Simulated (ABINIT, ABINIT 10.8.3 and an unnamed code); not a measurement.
**Do two plane-wave codes agree on TlBr (Fm-3m)?**

Wanted: a cross-check of GW on TlBr (Fm-3m) between programs and kinds of potentials.

Calculated with ABINIT 10.8.3 and the unnamed code; LDA and many-body steps on it, plane waves.

Most raw output is cut from this account.

### 1. The structure

The structure is cubic, space group Fm-3m (No. 225). The conventional cell has a = 6.684 Å, b = 6.684 Å, c = 6.684 Å, α = 90.00°, β = 90.00°, γ = 90.00°. Nearest to Tl lie 6 Br at 3.34 Å. Br has 6 Tl at 3.34 Å nearest. Farther neighbours and most contacts between anions are not listed.

The cell and positions are those that the Materials Project relaxed with its own functionals (PBE, PBE+U or r2SCAN), kept fixed. This is not the form that TlBr usually takes at ambient conditions. Spin-orbit coupling is left out unless a step names it.

### 2. Empty states on the mesh, 4×4×4 mesh, 240 bands

This step: ABINIT 10.8.3; DFT, LDA, plane waves, norm-conserving pseudopotentials.

The sums over transitions need many empty states on a uniform mesh; this step solves for them.

Contents of run.abi:

```
acell 3*1.0 Angstrom
rprim 
  0.000000000000 3.342041763500 3.342041763500
  3.342041763500 -0.000000000000 3.342041763500
  3.342041763500 3.342041763500 0.000000000000
ntypat 2
znucl 81 35
natom 2
typat 1 2
xred 
  0.000000000000 0.000000000000 0.000000000000
  0.500000000000 0.500000000000 0.500000000000
pp_dirpath "pseudos"
pseudos "Tl.upf, Br.upf"
ecut 27
ngkpt 4 4 4
nshiftk 1
shiftk 0 0 0
kptopt 1
chksymbreak 0
irdden 1
istwfk *1
nband 240
prtvol 0
optdriver 6
gwr_task "HDIAGO"
paral_kgb 0
occopt 1
indata_prefix "in"
outdata_prefix "out"
tmpdata_prefix "tmp"
```

Started as:

```bash
$ OMP_NUM_THREADS=1 mpirun -n 4 abinit run.abi > log
```

This step gave:

```yaml
gap: 1.960 eV
k_of_the_valence_top: 0.5, 0, 0
k_of_the_conduction_bottom: 0.5, 0, 0
least_direct_gap: 1.960 eV
k_points_computed: 8
lowest_point_of_the_top_converged_band_above_the_valence_top: 113.2407 eV
```

On this mesh the gap is 1.960 eV.

The density comes from a self-consistent run that is not shown.

### 3. Screening, 4×4×4 mesh, 100 bands, screening to 141.5 eV

The RPA dielectric matrix is built and inverted for each q.

This step: RPA screening on LDA, plane waves, norm-conserving pseudopotentials.

Changes to run.abi since step 2:

```diff
@@ -20,10 +20,11 @@
 chksymbreak 0
-irdden 1
 istwfk *1
-nband 240
-prtvol 0
-optdriver 6
-gwr_task "HDIAGO"
-paral_kgb 0
 occopt 1
+irdwfk 1
+optdriver 3
+nband 100
+ecuteps 5.2
+inclvkb 2
+awtr 1
+symchi 1
 indata_prefix "in"
```

This step gave:

```yaml
eps_infinity_with_local_fields_on_this_mesh_along_the_program_s_q_direction: 5.171
the_same_without_local_fields: 6.274
plasma_frequency: 19.22 eV
plane_waves_in_the_screening_matrix: 283
```

Local fields lower ε∞ by 18 %.

### 4. ABINIT, norm-conserving, Godby-Needs plasmon pole

The self-energy is evaluated for the states that the input lists, and the levels follow from it, in one-shot runs by the linearised quasiparticle equation.

This step: G0W0 on LDA, plane waves, norm-conserving pseudopotentials.

Changes to run.abi since step 3:

```diff
@@ -23,8 +23,17 @@
 irdwfk 1
-optdriver 3
+optdriver 4
 nband 100
+gwcalctyp 0
+ecutsigx 27
+symsigma 1
+nkptgw 2
+kptgw 
+  0.5000000000 0.0000000000 0.0000000000
+  0.0000000000 0.0000000000 0.0000000000
+bdgw 
+  8 13
+  8 13
 ecuteps 5.2
-inclvkb 2
-awtr 1
-symchi 1
+irdscr 1
+ppmodel 1
 indata_prefix "in"
```

This step gave:

- G0W0 gap on the points computed: 3.291 eV
- starting gap on the mesh: 1.960 eV
- k of the valence top: 0.5, 0, 0
- k of the conduction bottom: 0.5, 0, 0
- Z at the valence top: 0.792
- Z at the conduction bottom: 0.824
- least direct G0W0 gap on the computed points: 3.291 eV

The gap on the mesh goes from 1.96 eV to 3.29 eV, a correction of +1.33 eV.

### 5. Screening, 4×4×4 mesh, 100 bands, screening to 141.5 eV

This step: RPA screening on LDA, plane waves, norm-conserving pseudopotentials.

Changes to run.abi since step 4:

```diff
@@ -23,17 +23,14 @@
 irdwfk 1
-optdriver 4
+optdriver 3
 nband 100
-gwcalctyp 0
-ecutsigx 27
-symsigma 1
-nkptgw 2
-kptgw 
-  0.5000000000 0.0000000000 0.0000000000
-  0.0000000000 0.0000000000 0.0000000000
-bdgw 
-  8 13
-  8 13
 ecuteps 5.2
-irdscr 1
-ppmodel 1
+inclvkb 2
+awtr 1
+symchi 1
+gwcalctyp 2
+nfreqre 16
+freqremax 40 eV
+nfreqim 8
+spmeth 1
+nomegasf 120
 indata_prefix "in"
```

Numbers from this step:

* ε∞ with local fields, on this mesh, along the program's q direction: 5.213
* the same without local fields: 6.324
* plasma frequency: 19.22 eV
* plane waves in the screening matrix: 283

### 6. ABINIT, norm-conserving, contour deformation

This step: G0W0 on LDA, plane waves, norm-conserving pseudopotentials.

Changes to run.abi since step 5:

```diff
@@ -23,14 +23,16 @@
 irdwfk 1
-optdriver 3
+optdriver 4
 nband 100
+gwcalctyp 2
+ecutsigx 27
+symsigma 1
+nkptgw 2
+kptgw 
+  0.5000000000 0.0000000000 0.0000000000
+  0.0000000000 0.0000000000 0.0000000000
+bdgw 
+  8 13
+  8 13
 ecuteps 5.2
-inclvkb 2
-awtr 1
-symchi 1
-gwcalctyp 2
-nfreqre 16
-freqremax 40 eV
-nfreqim 8
-spmeth 1
-nomegasf 120
+irdscr 1
 indata_prefix "in"
```

Numbers from this step:

```
G0W0 gap on the points computed              : 3.338 eV
starting gap on the mesh                     : 1.960 eV
k of the valence top                         : 0.5, 0, 0
k of the conduction bottom                   : 0.5, 0, 0
Z at the valence top                         : 0.766
Z at the conduction bottom                   : 0.81
least direct G0W0 gap on the computed points : 3.338 eV
```

Against G0W0 in ABINIT (4×4×4 mesh, 100 bands, screening to 141.5 eV, Godby-Needs plasmon pole), the gap moves by +0.047 eV.

### 7. The unnamed code, norm-conserving, Godby-Needs plasmon pole

This step: unnamed code; G0W0 on LDA, plane waves, norm-conserving pseudopotentials.

G0W0 replaces the xc potential by the self-energy, built once from these orbitals. Only a window of levels is corrected, while the sums run over the empty bands that the input names.

Contents of input.yaml:

```yaml
crystal:
  lattice:
    - [0.0, 3.3420417635, 3.3420417635]
    - [3.3420417635, 0.0, 3.3420417635]
    - [3.3420417635, 3.3420417635, 0.0]
  atoms:
    - { symbol: Tl, position: [0.0, 0.0, 0.0] }
    - { symbol: Br, position: [0.5, 0.5, 0.5] }
kpoints:
  mp_grid: { grid: [4, 4, 4] }
hamiltonian:
  xc: lda
  pseudopotentials: { kind: nc, accuracy: standard }
scf:
  occupations: { method: fixed }
gw:
  n_empty_bands: 90
  ecut_chi: 141.5
  qp_bands: [v2, c2]
  qp_kpoints: [[0.5, 0.0, 0.0], [0.0, 0.0, 0.0]]
  screening: { model: godby_needs }
  pair_densities: pseudo
  plasmon_pole_fit_frequency: 19.2194
basis:
  ecutwfc: 734.71
```

Started as:

```bash
$ dft run input.yaml --threads 4 --pin off --max-ram 5529MiB --backend cpu --events-out ev --progress --plain --runs-dir out
```

Run time: 9.8 s. Hardware: 4 threads; peak memory 0.51 GiB.

This step gave:

```yaml
g0w0_gap_on_the_points_computed: 3.327 eV
starting_gap_on_the_mesh: 1.958 eV
z_at_the_valence_top: 0.7887
z_at_the_conduction_bottom: 0.8228
k_of_the_valence_top: 0, 0, -0.5
k_of_the_conduction_bottom: 0, 0, -0.5
gap_by_the_linearised_equation: 3.334 eV
```

Against G0W0 in ABINIT (4×4×4 mesh, 100 bands, screening to 141.5 eV, Godby-Needs plasmon pole), the gap moves by +0.036 eV.

### 8. The unnamed code, PAW, contour deformation

This step: G0W0 on LDA, plane waves, PAW.

input.yaml, the sections that differ from step 7:

```yaml
hamiltonian:
  xc: lda
gw:
  n_empty_bands: 90
  ecut_chi: 141.5
  qp_bands: [v2, c2]
  qp_kpoints: [[0.5, 0.0, 0.0], [0.0, 0.0, 0.0]]
  screening: { model: contour_deformation }
# crystal, kpoints, scf: as in step 7
# basis: removed
```

Run time: 8.9 s. Hardware: 4 threads; peak memory 0.37 GiB; 32 s of CPU time.

This step gave:

```
G0W0 gap on the points computed : 3.115 eV
starting gap on the mesh        : 1.951 eV
Z at the valence top            : 0.7634
Z at the conduction bottom      : 0.8048
k of the valence top            : 0, 0, -0.5
k of the conduction bottom      : 0, 0, -0.5
gap by the linearised equation  : 3.128 eV
```

Against G0W0 in ABINIT (4×4×4 mesh, 100 bands, screening to 141.5 eV, contour deformation), the gap moves by −0.223 eV.

### 9. The unnamed code, norm-conserving, contour deformation

This step: G0W0 on LDA, plane waves, norm-conserving pseudopotentials.

Changes to input.yaml since step 8:

```diff
@@ -12,2 +12,3 @@
   xc: lda
+  pseudopotentials: { kind: nc, accuracy: standard }
 scf:
@@ -20 +21,4 @@
   screening: { model: contour_deformation }
+  pair_densities: pseudo
+basis:
+  ecutwfc: 734.71
```

Elapsed: 12 s, on 4 threads; peak memory 0.44 GiB.

This step gave:

- G0W0 gap on the points computed: 3.345 eV
- starting gap on the mesh: 1.958 eV
- k of the valence top: 0, 0, -0.5
- k of the conduction bottom: 0, 0, -0.5
- gap by the linearised equation: 3.366 eV

Against G0W0 in ABINIT (4×4×4 mesh, 100 bands, screening to 141.5 eV, contour deformation), the gap moves by +0.007 eV.

### 10. The runs together

Times are wall times on the hardware named with each run, good to a factor of about two.

| run | mesh | bands | screening cutoff (eV) | DFT gap (eV) | gap on the mesh (eV) | direct (eV) | ε∞ used | time |
| --- | --- | --- | --- | --- | --- | --- | --- | --- |
| ABINIT, norm-conserving, Godby-Needs plasmon pole | 4×4×4 | 100 | 141.5 | 1.960 | 3.291 | 3.291 | 5.17 | - |
| ABINIT, norm-conserving, contour deformation | 4×4×4 | 100 | 141.5 | 1.960 | 3.338 | 3.338 | 5.21 | - |
| unnamed code, norm-conserving, Godby-Needs plasmon pole | 4×4×4 | 100 | 141.5 | 1.958 | 3.327 | - | 5.18 | 9.8 s |
| unnamed code, PAW, contour deformation | 4×4×4 | 100 | 141.5 | 1.951 | 3.115 | - | 5.20 | 8.9 s |
| unnamed code, norm-conserving, contour deformation | 4×4×4 | 100 | 141.5 | 1.958 | 3.345 | - | 5.18 | 12 s |

### 11. Results

| Item | Value |
| --- | --- |
| ABINIT, norm-conserving, Godby-Needs plasmon pole | 3.291 eV |
| ABINIT, norm-conserving, contour deformation | 3.338 eV |
| unnamed code, norm-conserving, Godby-Needs plasmon pole | 3.327 eV |
| unnamed code, PAW, contour deformation | 3.115 eV |
| unnamed code, norm-conserving, contour deformation | 3.345 eV |
| known limits | not at the basis limit; exchange with frozen shells missing; no spin-orbit coupling |

What this shows: unnamed code, norm-conserving, Godby-Needs plasmon pole lies +0.036 eV from ABINIT, norm-conserving, Godby-Needs plasmon pole; the starts differ by −0.002 eV and the shifts by +0.037 eV. The unnamed code solves the quasiparticle equation for its root while ABINIT linearises it; linearised, the unnamed code gives 3.334 eV, +0.043 eV from ABINIT. The unnamed code, PAW, contour deformation lies −0.223 eV from ABINIT, norm-conserving, contour deformation; the starts differ by −0.009 eV and the shifts by −0.214 eV. The unnamed code solves the quasiparticle equation for its root while ABINIT linearises it; linearised, the unnamed code gives 3.128 eV, −0.210 eV from ABINIT. The unnamed code, norm-conserving, contour deformation lies +0.007 eV from ABINIT, norm-conserving, contour deformation; the starts differ by −0.002 eV and the shifts by +0.009 eV. The unnamed code solves the quasiparticle equation for its root while ABINIT linearises it; linearised, the unnamed code gives 3.366 eV, +0.028 eV from ABINIT. Rows with PAW differ in potentials and in the treatment of core-valence exchange; only pairs with norm-conserving files and the same frequency model test the programs themselves. The unnamed code builds its density on the GW mesh itself and its time holds the whole chain; ABINIT read a density from a denser mesh. Bands and cutoff are finite, so the gap is not at the basis limit. The miss can reach some tenths of an eV and take either sign; the mesh is an error of its own. In the G0W0 runs levels were corrected at 2 k points alone, so a gap called «on the mesh» is the least over those, and an edge elsewhere would be missed. Where an edge is built on 6p states of lead, bismuth or thallium, scalar-relativistic gaps usually stand too wide, by a few tenths to over one eV. The norm-conserving file of at least one element keeps a d shell over frozen s and p shells of the same row. Exchange with those shells is missing from the self-energy, an error of 0.3 to 0.9 eV in cases checked, whose sign depends on which edge lies on those atoms. The many-body steps are scalar-relativistic: spin-orbit coupling is not in them.

[Paths, hosts, dates, memory and timing lines, banners, echoed tables and standing remarks are left out of the program output.]

[Logs are printed without paths, hosts, clocks, repeated set-up lines and the standing remarks that a program may print on its own settings, such as how far it seeks lower states.]

[Runs of the session that timed out or met a known fault of the program may be left out.]

[Hosts, paths, dates, database ids (printed as entryN), source tags and the programs' standing remarks are cut or masked in the printed files.]

[G0W0 gaps are taken among the corrected bands and points alone; a level outside them can change the order at an edge.]

[Where the unnamed code stands beside ABINIT at settings called matched, ABINIT's density can come from a denser mesh and the files from another edition; pairs whose starting gaps differed by over 0.03 eV were left out, so agreement reads better than it is.]
